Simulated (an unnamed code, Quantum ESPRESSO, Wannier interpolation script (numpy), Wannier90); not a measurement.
# AlFe3: Hall response at cheaper and tighter settings, part 3 of 3

Aim: repeat the whole chain for AlFe3 with tighter settings, and see what each step buys.

unnamed code; PBE, plane waves, spinors with spin–orbit coupling; Wannier interpolation.

So far. Step 8 (The state with spin–orbit coupling, the unnamed code): Against the run before, the free energy moves by -127 meV an atom.

**10. Interpolation on dense meshes**

Level of this step: Wannier interpolation of PBE plane-wave DFT on spinors with spin-orbit coupling, norm-conserving fully relativistic potentials; rigid bands, intrinsic parts; majority spin along the axis (Wannier interpolation script (numpy)).

The script again builds its own model from the overlaps and sums it.

File berry.in:

```
seed = w
model = projections
fermi_energy = 15.83317
temperature = 300
threads = 16
electrons = 27
moments = 0.000 0.000 -0.062  -0.000 -0.000 2.351  0.000 0.000 1.987  0.000 0.000 1.987
meshes = 30 30 30  65 65 65  95 95 95
reduce_mesh = true
outer_window = 6.06 63.03
frozen_window = 6.06 19.83
subspace_iterations = 15
spread_steps = 150
start = atomic
broadening = 0.1
plane = -0.0 -0.5 -0.5  0 1 0  0 0 1
plane_points = 61
node_window = 0.2
node_mesh = 10
tight_binding_limit = true
bands_file = bands.tsv
path = 0 0 0  0.5 0 0.5  0.625 0.25 0.625  0.375 0.375 0.75  0 0 0  0.5 0.5 0.5
check_window = 1.5
```

Run with:

```console
python berry.py berry.in
```

The program printed:

```text
Wannier interpolation of Berry-phase quantities

 bands 166, functions 62, k-points 125 (5 5 5), neighbours 8
 states in the outer window: 120 to 141; frozen: 32 to 38
 subspace: Omega_I = 38.6843 A^2 after 15 iterations; least singular value of the projections 8.28e-02; spread descent 22 steps; share on the trial orbitals 0.9881
 total spread 64.4314 A^2
   n      centre (A)                     spread (A^2)
   1    0.0000    0.0000    0.0000     1.2458
   2    0.0000    0.0000    0.0000     1.2500
   3    0.0000    0.0000    0.0000     1.3138
   4    0.0000    0.0000    0.0000     1.3087
   5    0.0000    0.0000    0.0000     1.3139
   6    0.0000    0.0000    0.0000     1.3087
[...]
sums are averaged over 16 operations of the point group (8 with time reversal)
 Fermi level of the model for 27 electrons at 300 K: 15.8083 eV (-25 meV from the typed one)

 bands on the path within 1.5 eV of the Fermi level: miss against the run's own, r.m.s. 3.5 meV, largest 35 meV (2179 levels)
 model ready after 51 s

 anomalous Hall conductivity at the Fermi level (S/cm)
   mesh            T = 0: yz          zx          xy    |  T: yz          zx          xy       seconds   points summed
   30   30   30          0.0         0.0      -546.3  |         0.0         0.0      -513.9      20.5     27000
   65   65   65          0.0         0.0      -457.4  |         0.0         0.0      -500.8      16.6     24500
   95   95   95          0.0         0.0      -515.3  |         0.0         0.0      -508.6      44.2     68750
 mesh 30 30 30: spin Hall z:xy x:yz y:zx    -141.4      48.3      93.5; orbital    2173.3    2214.4    2184.7; Nernst   0.000   0.000  -3.684
 mesh 65 65 65: spin Hall z:xy x:yz y:zx    -141.6      45.2      87.6; orbital    2171.6    2214.3    2182.4; Nernst   0.000   0.000  -4.102
 mesh 95 95 95: spin Hall z:xy x:yz y:zx    -141.7      45.2      88.8; orbital    2170.0    2214.0    2181.5; Nernst   0.000   0.000  -3.789
 without the off-diagonal position elements, mesh 65 65 65, at T:         0.0         0.0      -499.0
 largest part removed by the averaging on the shifted mesh 30 30 30 (noise of model and mesh): ahc 10, shc 11, ohc 7

 at the Fermi level, T = 300 K: states below 27.000, density of states 3.988 /eV a cell
 anomalous Nernst conductivity yz zx xy (A/(m K)):     0.000     0.000    -3.789
 plasma energies xx yy zz (eV):    4.496    4.496    4.482
 spin moment of the model (muB):    0.000    0.000    6.362
 orbital moment about the atoms (muB):   0.0000   0.0000   0.2176
 spin Hall conductivity ((hbar/e) S/cm); rows current, columns field
   x         0.0        0.0        0.0
             0.0        0.0       45.2
             0.0      -88.8        0.0
   y         0.0        0.0      -45.2
             0.0        0.0        0.0
            88.8        0.0        0.0
   z         0.0     -141.7        0.0
           141.7        0.0        0.0
             0.0        0.0        0.0
 orbital (atom-centred) Hall conductivity ((hbar/e) S/cm); rows current, columns field
   x         0.0        0.0        0.0
             0.0        0.0     2214.0
             0.0    -2181.5        0.0
   y         0.0        0.0    -2214.0
             0.0        0.0        0.0
          2181.5        0.0        0.0
   z         0.0     2170.0        0.0
         -2170.0        0.0        0.0
             0.0        0.0        0.0
[...]
curvature map on 61 x 61 points: largest |Omega| x y z (A^2)      305.1      293.0      860.6

 touching points of neighbouring bands within 0.2 eV: 40 found (27 s; the search isn't exhaustive)
    k (fractional)              lower band  E-EF (eV)  Chern number
  -0.0075   0.3215   0.3139       26       0.108 line or unresolved
   0.3215  -0.0075   0.3139       26       0.108 line or unresolved
  -0.3632  -0.0135  -0.3767       26       0.034 line or unresolved
  -0.0135  -0.3632  -0.3767       26       0.034 line or unresolved
   0.1325   0.4343   0.0000       26      -0.080 line or unresolved
   0.4343   0.1325   0.0000       26      -0.080 line or unresolved
  -0.4091  -0.4249   0.0000       28       0.032 line or unresolved
  -0.4249  -0.4091   0.0000       28       0.032 line or unresolved
  -0.2912   0.3116   0.0204       26      -0.199 line or unresolved
   0.3116  -0.2912   0.0204       26      -0.199 line or unresolved
   0.2820  -0.3232   0.0000       27      -0.195 line or unresolved
  -0.3232   0.2820   0.0000       27      -0.195 line or unresolved
   0.0102   0.4292   0.4190       28       0.012 line or unresolved
   0.4292   0.0102   0.4190       28       0.012 line or unresolved
   0.0196   0.3835   0.4031       26       0.010 line or unresolved
   0.3835   0.0196   0.4031       26       0.010 line or unresolved
   0.4332  -0.1532   0.0000       27      -0.149 line or unresolved
  -0.1532   0.4332   0.0000       27      -0.149 line or unresolved
   0.4166   0.4166   0.0000       28       0.034 line or unresolved
   0.3232   0.3232  -0.3948       27      -0.195 line or unresolved
   0.0923  -0.3987   0.4367       29      -0.039 line or unresolved
  -0.3987   0.0923   0.4367       29      -0.039 line or unresolved
  -0.3850   0.1150   0.5000       28      -0.161 line or unresolved
   0.1150  -0.3850   0.5000       28      -0.161 line or unresolved
  -0.4927   0.2453  -0.2474       29      -0.092 line or unresolved
   0.2453  -0.4927  -0.2474       29      -0.092 line or unresolved
  -0.0029  -0.0029   0.3576       28       0.184       -1
  -0.3851   0.4549   0.0698       29      -0.059 line or unresolved
   0.4549  -0.3851   0.0698       29      -0.059 line or unresolved
  -0.4587  -0.4587   0.0000       29       0.039 line or unresolved
  -0.3604  -0.3604  -0.3576       28       0.184       -1
   0.4457   0.4457   0.2603       27      -0.068 line or unresolved
  -0.1532  -0.1532   0.4136       27      -0.149 line or unresolved
   0.3604   0.3604   0.3576       28       0.184       +1
   0.2891  -0.3898   0.3211       27      -0.185 line or unresolved
  -0.3898   0.2891   0.3211       27      -0.185 line or unresolved
  -0.2417   0.3263   0.0000       27      -0.113 line or unresolved
   0.3263  -0.2417   0.0000       27      -0.113 line or unresolved
  -0.4457  -0.4457  -0.2603       27      -0.068 line or unresolved
  -0.1855  -0.1855   0.2603       27      -0.068 line or unresolved

 done after 189 s
```

The job ended after 3.2 min (16 threads of Intel Xeon 6975P-C (Granite Rapids), shared host; peak memory 2 GiB).

Counting electrons on the dense mesh moves the Fermi energy by -25 meV from the typed one; the mesh and smearing of the self-consistent run and the miss of the model all enter. All sums of the script use the moved value.

The model follows the run's bands within 1.5 eV of the Fermi energy to 3.5 meV r.m.s. and 35 meV at worst, inside the 50 and 400 meV that were set as limits.

On the meshes from coarse to fine the Hall conductivity along the spin axis at 300 K reads -514, -501 and -509 S/cm. The last step changes it by about 2 %, so at the Fermi energy the sum has settled for this model.

On the meshes from coarse to fine the spin Hall component z:xy at 300 K reads -141, -142 and -142 (hbar/e) S/cm. The last step changes it by under 1 %, so at the Fermi energy the sum has settled for this model.

**11. The runs together**

| run | Hall conductivity along the spin axis (S/cm) | spin Hall conductivity ((hbar/e) S/cm) | miss along the path near the Fermi energy, r.m.s. (eV) |
| --- | --- | --- | --- |
| 860 eV, SCF 5×5×5, Wannier 4×4×4 | -494 | -151 | 0.0113 |
| 980 eV, SCF 6×6×6, Wannier 4×4×4 | -638 | -164 | 0.0121 |
| 1220 eV, SCF 8×8×8, Wannier 5×5×5 | -509 | -142 | 0.00345 |

The runs together. Table of anomalous Hall conductivity by shift of the Fermi energy, zero at the neutral filling:

| shift of the Fermi energy (eV) | 860 eV, SCF 5×5×5, Wannier 4×4×4 (S/cm) | 980 eV, SCF 6×6×6, Wannier 4×4×4 (S/cm) | 1220 eV, SCF 8×8×8, Wannier 5×5×5 (S/cm) |
| --- | --- | --- | --- |
| -1.50 | -322 | -415 | -326 |
| -1.40 | -334 | -304 | -207 |
| -1.35 | 69.7 | 165 | 229 |
| -1.25 | 225 | -106 | 61.1 |
| -1.20 | -72.6 | -274 | -249 |
| -1.10 | -456 | -503 | -418 |
| -1.00 | -50.8 | -64.4 | -58.9 |
| -0.95 | -73.1 | -106 | -81 |
| -0.85 | -240 | -403 | -155 |
| -0.75 | -768 | -735 | -508 |
| -0.70 | -784 | -852 | -713 |
| -0.60 | -1169 | -1331 | -1268 |
| -0.55 | -1426 | -1339 | -1465 |
| -0.45 | -1122 | -897 | -1070 |
| -0.35 | -832 | -795 | -874 |
| -0.30 | -663 | -667 | -629 |
| -0.20 | -390 | -395 | -389 |
| -0.10 | -956 | -948 | -952 |
| -0.05 | -822 | -894 | -798 |
| 0.00 | -494 | -638 | -509 |
| 0.05 | -268 | -356 | -285 |
| 0.10 | -176 | -202 | -174 |
| 0.20 | -92.2 | -108 | -86.9 |
| 0.30 | -99.9 | -105 | -107 |
| 0.35 | -144 | -112 | -148 |
| 0.45 | -163 | -155 | -174 |
| 0.55 | -201 | -223 | -227 |
| 0.60 | -180 | -214 | -211 |
| 0.70 | -143 | -177 | -168 |
| 0.75 | -146 | -175 | -152 |
| 0.85 | -73.1 | -67.9 | -68 |
| 0.95 | -97.1 | -82.4 | -82.4 |
| 1.00 | -95.6 | -89.9 | -97 |
| 1.10 | -142 | -140 | -137 |
| 1.20 | -242 | -261 | -242 |
| 1.25 | -345 | -398 | -317 |
| 1.35 | -501 | -532 | -375 |
| 1.40 | -364 | -458 | -323 |
| 1.50 | -324 | -489 | -395 |

**12. What came out**

| Quantity | Value |
| --- | --- |
| Hall conductivity along the spin axis, 860 eV, SCF 5×5×5, Wannier 4×4×4 | -494 S/cm |
| Hall conductivity along the spin axis, 980 eV, SCF 6×6×6, Wannier 4×4×4 | -638 S/cm |
| Hall conductivity along the spin axis, 1220 eV, SCF 8×8×8, Wannier 5×5×5 | -509 S/cm |

From the first to the last of the runs compared the Hall conductivity along the spin axis goes from -494 to -509 S/cm; the last two still differ by 129, so even the tightest is not shown to be converged. The spin Hall value goes -151 → -164 → -142. Even the last cutoff lies under the one recommended for the potentials. The net moment goes 6.26 → 6.42 → 6.29 μB, and the miss along the path 11 → 12 → 3.5 meV. Only the intrinsic part is computed; wherever there are carriers, scattering adds side-jump and skew parts of either sign. The typed magnetic state was kept; it was not shown to be the lowest, and a real sample may order otherwise. The cell comes from a database of computed structures and need not be a phase that has been made.

[Logs and program files are shortened in this print: banners, set-up blocks, solver, clock and traceback lines can be left out without a mark of their own.]

[Logs are printed without paths, hosts, clocks, repeated set-up lines and the standing remarks that a program may print on its own settings, such as how far it seeks lower states.]

[Hosts, paths, dates, database ids (printed as entryN), source tags and the programs' standing remarks are cut or masked in the printed files.]

[Where a cell is said to come from a database of computed structures, the database is the Materials Project.]

[Lattice constants of own cells that a recipe calls measured were typed without a cited source.]

[This study's Quantum ESPRESSO runs used version 7.5.]
